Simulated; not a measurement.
## The substitutional impurity C_Li in LiF (Fm-3m) at charge +1

Aim: the structure, spin and electronic states of C_Li in LiF (Fm-3m) with charge +1. The model is a cell of 54 host atoms with 1 Li taken out and 1 C put in.

Program: an electronic-structure code. Level of theory: plane-wave PAW DFT, PBEsol; relaxation and single points of a defect supercell at fixed charge in a uniform background. Results are calculated unless marked as measured.

### 1. The structure

The cell holds 54 atoms: 26 Li, 27 F and 1 C. Cell: a = 8.499 Å, b = 8.499 Å, c = 8.499 Å, α = 60.0°, β = 60.0°, γ = 60.0°. It derives from LiF (space group Fm-3m). Nearest the centre at fractional (0.667, 0.667, 0.333): C51 at 0.00 Å, F28 at 2.00 Å, F34 at 2.00 Å, F32 at 2.00 Å, F44 at 2.00 Å, F46 at 2.00 Å, F50 at 2.00 Å, Li13 at 2.83 Å. The cell carries charge +1.

Coordinates:

```xyz
54
Lattice="0.0000 6.0099 6.0099 6.0099 0.0000 6.0099 6.0099 6.0099 0.0000" Properties=species:S:1:pos:R:3 pbc="T T T"
Li    0.0000    0.0000    0.0000
F     2.0033    2.0033    2.0033
Li    2.0033    2.0033    0.0000
F     4.0066    4.0066    2.0033
Li    4.0066    4.0066    0.0000
F     6.0099    6.0099    2.0033
Li    2.0033    0.0000    2.0033
F     4.0066    2.0033    4.0066
Li    4.0066    2.0033    2.0033
F     6.0099    4.0066    4.0066
Li    6.0099    4.0066    2.0033
F     8.0132    6.0099    4.0066
Li    4.0066    0.0000    4.0066
F     6.0099    2.0033    6.0099
Li    6.0099    2.0033    4.0066
F     8.0132    4.0066    6.0099
Li    8.0132    4.0066    4.0066
F    10.0165    6.0099    6.0099
Li    0.0000    2.0033    2.0033
F     2.0033    4.0066    4.0066
Li    2.0033    4.0066    2.0033
F     4.0066    6.0099    4.0066
Li    4.0066    6.0099    2.0033
F     6.0099    8.0132    4.0066
Li    2.0033    2.0033    4.0066
F     4.0066    4.0066    6.0099
Li    4.0066    4.0066    4.0066
F     6.0099    6.0099    6.0099
Li    6.0099    6.0099    4.0066
F     8.0132    8.0132    6.0099
Li    4.0066    2.0033    6.0099
F     6.0099    4.0066    8.0132
Li    6.0099    4.0066    6.0099
F     8.0132    6.0099    8.0132
Li    8.0132    6.0099    6.0099
F    10.0165    8.0132    8.0132
Li    0.0000    4.0066    4.0066
F     2.0033    6.0099    6.0099
Li    2.0033    6.0099    4.0066
F     4.0066    8.0132    6.0099
Li    4.0066    8.0132    4.0066
F     6.0099   10.0165    6.0099
Li    2.0033    4.0066    6.0099
F     4.0066    6.0099    8.0132
Li    4.0066    6.0099    6.0099
F     6.0099    8.0132    8.0132
Li    6.0099    8.0132    6.0099
F     8.0132   10.0165    8.0132
Li    4.0066    4.0066    8.0132
F     6.0099    6.0099   10.0165
C     6.0099    6.0099    8.0132
F     8.0132    8.0132   10.0165
Li    8.0132    8.0132    8.0132
F    10.0165   10.0165   10.0165
```

The host's dielectric constants go in as inputs: 2.09 for the electrons alone, 9.46 with the ions, from a response run on this crystal (DFPT, PBEsol) at that run's own cell.

The cell's shortest repeat is 8.5 Å.

### 2. Relaxing the atoms, PBEsol

Each atom starts 0.05 Å or so off its site in a random direction: a symmetric start keeps its symmetry, and would miss off-centre moves and Jahn–Teller distortions. Forces are taken at one point at (¼, ¼, ¼). The cell holds 1 electron fewer than the neutral one, with a uniform background that keeps it neutral on the whole.

File qp1.relax/input.yaml:

```yaml
crystal:
  lattice:
    - [0.0, 2.00329385, 2.00329385]
    - [2.00329385, 0.0, 2.00329385]
    - [2.00329385, 2.00329385, 0.0]
  atoms:
    - { symbol: Li, position: [0.0, 0.0, 0.0] }
    - { symbol: F, position: [0.5, 0.5, 0.5] }
  supercell: [3, 3, 3]
  defects: [{ substitution: { at: 50, symbol: C } }]
total_charge: 1
basis:
  ecutwfc: 420
  xc_grid: 2
hamiltonian:
  xc: pbesol
  pseudopotentials: { kind: paw, paw: { folder: soft_1 }, xc_functional: pbe }
kpoints:
  mp_grid: { grid: [1, 1, 1], shift: [0.25, 0.25, 0.25] }
scf:
  occupations: { method: fixed }
  max_iter: 60
output:
  forces: true
  charged_corrections: { epsilon: 2.09, static_epsilon: 9.46 }
relax:
  f_tol: 0.02
  max_steps: 80
  random_displacement: { amplitude: 0.05, seed: 1833 }
checkpoint:
  write: "../qp1.relax.run"
  compress: false
  write_wavefunctions: true
  write_every: 100000
```

On the command line:

```sh
> dft run input.yaml --threads 4 --pin off --max-ram 7536MiB --backend cpu --events-out ev --progress --plain --runs-dir out
```

Numbers of over 12 decimals in the logs are rounded to 6 here.

Log:

```text
[... repeated set-up lines and file paths are left out, and long positions are rounded to six places ...]
Engine: dft, aarch64-unknown-linux-gnu
Pseudopotentials: kind: paw
Pseudopotential: Li, paw, valence charge 3, recommended cutoff 420 eV (normal), soft_1/Li.paw
Pseudopotential: F, paw, valence charge 7, recommended cutoff 420 eV (normal), soft_1/F.paw
Pseudopotential: C, paw, valence charge 4, recommended cutoff 420 eV (normal), soft_1/C.paw
Functional definition: PBEsol
  exchange = pbesol_x
  correlation = pbesol_c
Crystal: 54 atoms, lattice volume = 434.138 Å³
Basis set: ecut = 420 eV, 8441 PW (Γ), exchange–correlation on 120×120×120 points (8 copies of the dense FFT grid, shifted against one another)
Bands: 189, of which v1, the nominal top of the filled ones, is band 135 counted from 1 (134 counted from 0)
Symmetry: 1 space group operations
k-points: 1
Non-local potential: Li, projectors of the file, l = 0: 3, l = 1: 2, l = 2: 1
Non-local potential: F, projectors of the file, l = 0: 2, l = 1: 2, l = 2: 1
Non-local potential: C, projectors of the file, l = 0: 2, l = 1: 2, l = 2: 1
PAW form: soft (Blöchl's): semilocal exchange-correlation on the pseudo side does not see the compensation charge
PAW frozen core: F, regenerated for the run's functional, and the local potential with it (the file was generated under x = pbe(κ = 0.804, μ = 0.219515), c = pbe(β = 0.066725))
PAW frozen core: C, regenerated for the run's functional, and the local potential with it (the file was generated under x = pbe(κ = 0.804, μ = 0.219515), c = pbe(β = 0.066725))
PAW one-centre angular grid: Li, 110 points (default); XC on 64 Gauss nodes
PAW one-centre angular grid: F, 110 points (default); XC on 64 Gauss nodes
PAW one-centre angular grid: C, 110 points (default); XC on 64 Gauss nodes
Initial density: superposition of atomic densities (chi_scale 0.1, normalization cell, long waves kept (reshape's long-wave potential 0.09 eV rms))
Initial wavefunctions: pseudopotential atomic-orbital guess
Functional: x = pbesol(κ = 0.804, μ = 0.123457), c = pbesol(β = 0.046)
SCF iter   1: F=—  HF=-27214.651161 eV  |F-HF|=—  |Δ(HF+E_count)|=         —  Δρ=6.32e-2  dr2=1.71e1  ethr=3.10e-3  ⟨swp⟩=4.0  Hψ=566  notcnv=0  defer=50
preconditioner: auto → Resta (q_TF=auto, 2.521 Å⁻¹)  ε∞=2.8  [insulator: Δε(μ)=4.768 eV  Ē_g=19.388 eV  n_scr=112 (ndim 8)  ℏωp=26.3 eV  f_vac=0.000  ε∞_Penn≈2.8]
SCF iter   2: F=—  HF=-27213.706760 eV  |F-HF|=—  |Δ(HF+E_count)|=   9.44e-1  Δρ=3.45e-2  dr2=4.10e0  ethr=3.10e-3  ⟨swp⟩=3.0  Hψ=285  notcnv=0  defer=51
SCF iter   3: F=—  HF=-27213.909581 eV  |F-HF|=—  |Δ(HF+E_count)|=   2.03e-1  Δρ=1.08e-2  dr2=3.82e-1  ethr=1.52e-3  ⟨swp⟩=2.0  Hψ=278  notcnv=0  defer=51
SCF iter   4: F=—  HF=-27213.908620 eV  |F-HF|=—  |Δ(HF+E_count)|=   9.61e-4  Δρ=8.19e-3  dr2=2.39e-1  ethr=1.42e-4  ⟨swp⟩=3.0  Hψ=311  notcnv=0  defer=52
SCF iter   5: F=—  HF=-27213.860458 eV  |F-HF|=—  |Δ(HF+E_count)|=   4.82e-2  Δρ=1.49e-3  dr2=6.86e-3  ethr=8.84e-5  ⟨swp⟩=3.0  Hψ=253  notcnv=0  defer=51
SCF iter   6: F=—  HF=-27213.863478 eV  |F-HF|=—  |Δ(HF+E_count)|=   3.02e-3  Δρ=9.26e-4  dr2=2.15e-3  ethr=2.54e-6  ⟨swp⟩=2.0  Hψ=298  notcnv=0  defer=52
SCF iter   7: F=—  HF=-27213.863607 eV  |F-HF|=—  |Δ(HF+E_count)|=   1.29e-4  Δρ=2.32e-4  dr2=1.66e-4  ethr=7.96e-7  ⟨swp⟩=2.0  Hψ=250  notcnv=0  defer=52
SCF iter   8: F=—  HF=-27213.863599 eV  |F-HF|=—  |Δ(HF+E_count)|=   7.42e-6  Δρ=1.03e-4  dr2=3.26e-5  ethr=6.14e-8  ⟨swp⟩=2.0  Hψ=246  notcnv=0  defer=52
SCF iter   9: F=-27213.863603 eV  HF=-27213.863604 eV  |F-HF|=1.66e-6  |Δ(HF+E_count)|=   4.81e-6  Δρ=2.91e-5  dr2=3.81e-6  ethr=3.70e-9  ⟨swp⟩=3.0  Hψ=463  notcnv=0
SCF 1 converged in 9 iterations: F = -27213.863603 eV  dr2 = 3.81e-6
  greatest PAW one-centre occupation: 1.000 electrons in one spin orbital (limit 2), on the Li atom at site 8 (counted from 0), in its partial waves of l = 0
relax step   1: F+E_penalty+E_count = -27213.86360252 eV  Δ(F+E_penalty+E_count) = +0.000e0 eV  max|allowed force component| = 1.033e0 eV/Å  Δτ_max = 0.0000 Å  (9 SCF iters, dr2 threshold 1.00e-5 eV, accepted)
[... the SCF cycles and remarks between the steps are left out from here to the last step ...]
relax step   2: F+E_penalty+E_count = -27214.27158007 eV  Δ(F+E_penalty+E_count) = -4.080e-1 eV  max|allowed force component| = 5.573e-1 eV/Å  Δτ_max = 0.0603 Å  (5 SCF iters, dr2 threshold 6.67e-5 eV, accepted)
relax step   3: F+E_penalty+E_count = -27214.48294061 eV  Δ(F+E_penalty+E_count) = -2.114e-1 eV  max|allowed force component| = 1.578e-1 eV/Å  Δτ_max = 0.0597 Å  (6 SCF iters, dr2 threshold 1.94e-5 eV, accepted)
relax step   4: F+E_penalty+E_count = -27214.51673161 eV  Δ(F+E_penalty+E_count) = -3.379e-2 eV  max|allowed force component| = 2.905e-1 eV/Å  Δτ_max = 0.0239 Å  (7 SCF iters, dr2 threshold 2.00e-6 eV, accepted)
relax step   5: F+E_penalty+E_count = -27214.82104989 eV  Δ(F+E_penalty+E_count) = -3.043e-1 eV  max|allowed force component| = 7.787e-1 eV/Å  Δτ_max = 0.1958 Å  (9 SCF iters, dr2 threshold 6.77e-6 eV, accepted)
relax step   6: F+E_penalty+E_count = -27214.70157676 eV  Δ(F+E_penalty+E_count) = +1.195e-1 eV  max|allowed force component| = 3.712e0 eV/Å  Δτ_max = 0.1974 Å  (7 SCF iters, dr2 threshold 1.00e-4 eV, rejected (line search))
relax step   7: F+E_penalty+E_count = -27215.14968322 eV  Δ(F+E_penalty+E_count) = -3.286e-1 eV  max|allowed force component| = 6.117e-1 eV/Å  Δτ_max = 0.0987 Å  (9 SCF iters, accepted)
relax step   8: F+E_penalty+E_count = -27215.34109526 eV  Δ(F+E_penalty+E_count) = -1.914e-1 eV  max|allowed force component| = 9.769e-2 eV/Å  Δτ_max = 0.1000 Å  (7 SCF iters, dr2 threshold 1.00e-4 eV, accepted)
relax step   9: F+E_penalty+E_count = -27215.35150258 eV  Δ(F+E_penalty+E_count) = -1.041e-2 eV  max|allowed force component| = 1.184e-1 eV/Å  Δτ_max = 0.0836 Å  (7 SCF iters, dr2 threshold 5.96e-7 eV, accepted)
relax step  10: F+E_penalty+E_count = -27215.41487929 eV  Δ(F+E_penalty+E_count) = -6.338e-2 eV  max|allowed force component| = 1.032e-1 eV/Å  Δτ_max = 0.2000 Å  (8 SCF iters, dr2 threshold 8.76e-7 eV, accepted)
relax step  11: F+E_penalty+E_count = -27215.43313509 eV  Δ(F+E_penalty+E_count) = -1.826e-2 eV  max|allowed force component| = 3.767e-2 eV/Å  Δτ_max = 0.0591 Å  (6 SCF iters, dr2 threshold 8.09e-6 eV, accepted)
SCF iter   1: F=—  HF=-27215.433209 eV  |F-HF|=—  |Δ(HF+E_count)|=         —  Δρ=9.52e-4  dr2=1.38e-3  ethr=5.11e-6  ⟨swp⟩=5.0  Hψ=359  notcnv=0  defer=52
SCF iter   2: F=—  HF=-27215.433037 eV  |F-HF|=—  |Δ(HF+E_count)|=   1.72e-4  Δρ=4.47e-4  dr2=2.28e-4  ethr=5.12e-7  ⟨swp⟩=2.0  Hψ=306  notcnv=0  defer=52
SCF iter   3: F=—  HF=-27215.433068 eV  |F-HF|=—  |Δ(HF+E_count)|=   3.11e-5  Δρ=1.45e-4  dr2=3.83e-5  ethr=8.45e-8  ⟨swp⟩=2.0  Hψ=248  notcnv=0  defer=50
SCF iter   4: F=—  HF=-27215.433451 eV  |F-HF|=—  |Δ(HF+E_count)|=   3.83e-4  Δρ=3.11e-5  dr2=2.77e-6  ethr=1.42e-8  ⟨swp⟩=2.0  Hψ=248  notcnv=0  defer=50
SCF iter   5: F=—  HF=-27215.433451 eV  |F-HF|=—  |Δ(HF+E_count)|=   3.82e-7  Δρ=7.28e-6  dr2=1.73e-7  ethr=1.02e-9  ⟨swp⟩=2.0  Hψ=253  notcnv=0  defer=50
SCF iter   6: F=-27215.433451 eV  HF=-27215.433451 eV  |F-HF|=3.65e-8  |Δ(HF+E_count)|=   4.41e-8  Δρ=4.90e-6  dr2=6.25e-8  ethr=3.70e-11  ⟨swp⟩=4.0  Hψ=464  notcnv=0
SCF 12 converged in 6 iterations: F = -27215.433451 eV  dr2 = 6.25e-8
relax step  12: F+E_penalty+E_count = -27215.43345132 eV  Δ(F+E_penalty+E_count) = -3.162e-4 eV  max|allowed force component| = 6.118e-3 eV/Å  Δτ_max = 0.0071 Å  (6 SCF iters, accepted)
NSCF: frozen V_eff on 1 k-points
the band table was solved once a step of the walk had ended and its energy, with any forces and stress, was formed, with the checks that follow a solve (927 applications of the Hamiltonian). They found nothing against the state; [...]
SCF converged after 6 iterations
Free energy (F): -27215.433451 eV
Harris-Foulkes:  -27215.433451 eV  (|F-HF|=3.65e-8)
Internal energy: -27215.433451 eV  (E = F + TS)
E sigma→0 (E₀):  -27215.433451 eV
Fermi energy:    3.636475 eV
--- Per-component energies (eV) ---
  E_band       = -3082.611277
  E_kinetic    = 5876.008313
  E_local      = -17711.413652  (includes V_loc(G=0)·N_el)
  E_nonlocal   = 1885.848651
  E_hartree    = 6147.816763
  E_xc         = -2345.298627
  E_vxc        = -3026.997258  (∫ρ·V_xc dr)
  E_paw        = -6035.594105  (= ΣΔE_a)
  E_vpaw       = -2401.706679  (= ΣTr[D̂ρ^β])
  E_aug_tail   = 0.026091  (compensation charges beyond the density's cutoff)
  E_ewald      = -15033.993938
  E_core_change = 1.167052  (= ΣΔE_core)
  E_smearing   = -0.000000  (= −TS)
  E_closure    = -0.000000  (closes the sum)
  E_deformation_potential = 15.687330  (in the stress; not in F)
  Σ components = -27215.433451   (vs F -27215.433451, Δ=0.00e0)
--- Forces (eV/Å), atoms counted from 1 ---
  atom   1  Li    -0.00000425     0.00020723     0.00040255
  atom   2  F     -0.00009114     0.00039459    -0.00019801
  [... 25 atoms left out ...]
  atom  28  F      0.00371940    -0.00307889     0.00536175
  [... 3 atoms left out ...]
  atom  32  F      0.00114431     0.00384144     0.00138819
  [... 1 atom left out ...]
  atom  34  F     -0.00292508    -0.00160210     0.00192897
  atom  35  Li    -0.00119259     0.00088266     0.00014766
  [... 8 atoms left out ...]
  atom  44  F      0.00411648    -0.00197314     0.00332620
  [... 1 atom left out ...]
  atom  46  F      0.00160602    -0.00387043     0.00201541
  atom  47  Li     0.00107713     0.00026323    -0.00028951
  [... 2 atoms left out ...]
  atom  50  F      0.00205041    -0.00168061    -0.00293180
  atom  51  C     -0.00551410     0.00611960    -0.00596026
  [... 1 atom left out ...]
  atom  53  Li    -0.00063821    -0.00026180    -0.00116249
  [... 1 atom left out ...]
  max |Σ_I F_I| component: 6.23e-5 eV/Å
--- Charged-cell corrections in eV (Makov–Payne, q = +1.000 e, ε = 9.460) ---
  F (periodic)     = -27215.433451  (uncorrected; the corrections below are reported, never added to it)
  E_corr1          = +0.290309  (monopole, q²α_M/2εL)
  F Makov-Payne    = -27215.143142  (F + E_corr1; no measured alignment; for a localised charge, not one spread in a band: unchecked)
  no potential alignment in this run, which stands beside a crystal: run the host's input off dft write-host-input, and read the two finished runs by dft place-levels (neither reads a slab, a wire or a sheet, whose cell leaves a vacuum)
--- Band table (eV) ---
  k-point 0: bands = ["-39.1894", "-39.1607", "-39.1582", "-39.1349", [... 181 left out ...] "18.2369", "18.3210", "18.5269", "18.5377"]
--- Relaxed structure (12 steps of the walk, 11 accepted, 0 SCFs on fresh bases) ---
  F+E_penalty+E_count = -27215.43345132 eV   max|allowed force component| = 6.118e-3 eV/Å
  atoms:
    - { symbol: Li, position: [0.001783, 0.007421, -0.004422] }
    - { symbol: F, position: [0.161042, 0.173934, 0.161679] }
    [... 25 atoms left out ...]
    - { symbol: F, position: [0.547256, 0.497466, 0.477926] }
    [... 3 atoms left out ...]
    - { symbol: F, position: [0.481259, 0.850564, 0.147623] }
    [... 1 atom left out ...]
    - { symbol: F, position: [0.481065, 0.850588, 0.521156] }
    - { symbol: Li, position: [0.326872, 0.683606, 0.673520] }
    [... 8 atoms left out ...]
    - { symbol: F, position: [0.811480, 0.497582, 0.213625] }
    [... 1 atom left out ...]
    - { symbol: F, position: [0.811613, 0.497032, 0.477992] }
    - { symbol: Li, position: [0.667560, 0.302926, 0.695971] }
    [... 2 atoms left out ...]
    - { symbol: F, position: [0.854762, 0.850573, 0.147446] }
    - { symbol: C, position: [0.687254, 0.606153, 0.353680] }
    [... 1 atom left out ...]
    - { symbol: Li, position: [0.650007, 0.683725, 0.673539] }
    [... 1 atom left out ...]
```

Elapsed: 47 s, on 4 threads of Arm Neoverse V1, shared host; peak memory 0.8 GiB.

The steps of the relaxation:

| step | energy less that of the first step (eV) | largest force component (eV/Å) |
| --- | --- | --- |
| 1 | 0.0000 | 1.0330 |
| 2 | -0.4080 | 0.5573 |
| 3 | -0.6193 | 0.1578 |
| 4 | -0.6531 | 0.2905 |
| 5 | -0.9574 | 0.7787 |
| 6 | -0.8380 | 3.7118 |
| 7 | -1.2861 | 0.6117 |
| 8 | -1.4775 | 0.0977 |
| 9 | -1.4879 | 0.1184 |
| 10 | -1.5513 | 0.1032 |
| 11 | -1.5695 | 0.0377 |
| 12 | -1.5698 | 0.0061 |

Relaxation step 6 was tried and not accepted.

The atoms that moved most (Å, from the sites as typed, ahead of the random displacement, the mean shift of all atoms taken out):

| atom | dx | dy | dz | length |
| --- | --- | --- | --- | --- |
| C51 | -0.240 | 0.242 | -0.240 | 0.417 |
| F44 | 0.269 | 0.147 | -0.146 | 0.340 |
| F28 | -0.146 | 0.148 | 0.268 | 0.340 |
| F46 | -0.149 | -0.266 | -0.149 | 0.339 |
| Li45 | -0.179 | 0.003 | -0.179 | 0.253 |
| Li9 | -0.178 | 0.178 | -0.005 | 0.252 |
| Li47 | -0.005 | 0.178 | -0.178 | 0.252 |
| F34 | 0.232 | 0.010 | -0.010 | 0.233 |

The largest force component ends at 0.0061 eV/Å, within the tolerance of 0.02 eV/Å. The energy fell by 1.57 eV, counted from the randomly displaced start.

Neighbours of C51 at the end:

| atom | distance (Å) |
| --- | --- |
| F46 | 1.500 |
| F44 | 1.500 |
| F28 | 1.500 |
| F34 | 2.497 |
| F50 | 2.497 |
| F32 | 2.498 |
| Li47 | 2.753 |
| Li9 | 2.754 |
| Li45 | 2.757 |

Among the atoms that came to bonding distance: F28–C51 1.50 Å (from 2.00); F44–C51 1.50 Å (from 2.00); F46–C51 1.50 Å (from 2.00).

[end of part 1 of 2]

[Logs are printed without paths, hosts, clocks, repeated set-up lines and the standing remarks that a program may print on its own settings, such as how far it seeks lower states.]

[Hosts, paths, dates, database ids (printed as entryN), source tags and the programs' standing remarks are cut or masked in the printed files.]

[A defect's name tells the site on which it was built; relaxed atoms can leave that site.]

[For some hosts the program warned that the k-mesh of the response run may be too coarse for force constants and the static dielectric constant; such warnings are not shown here.]
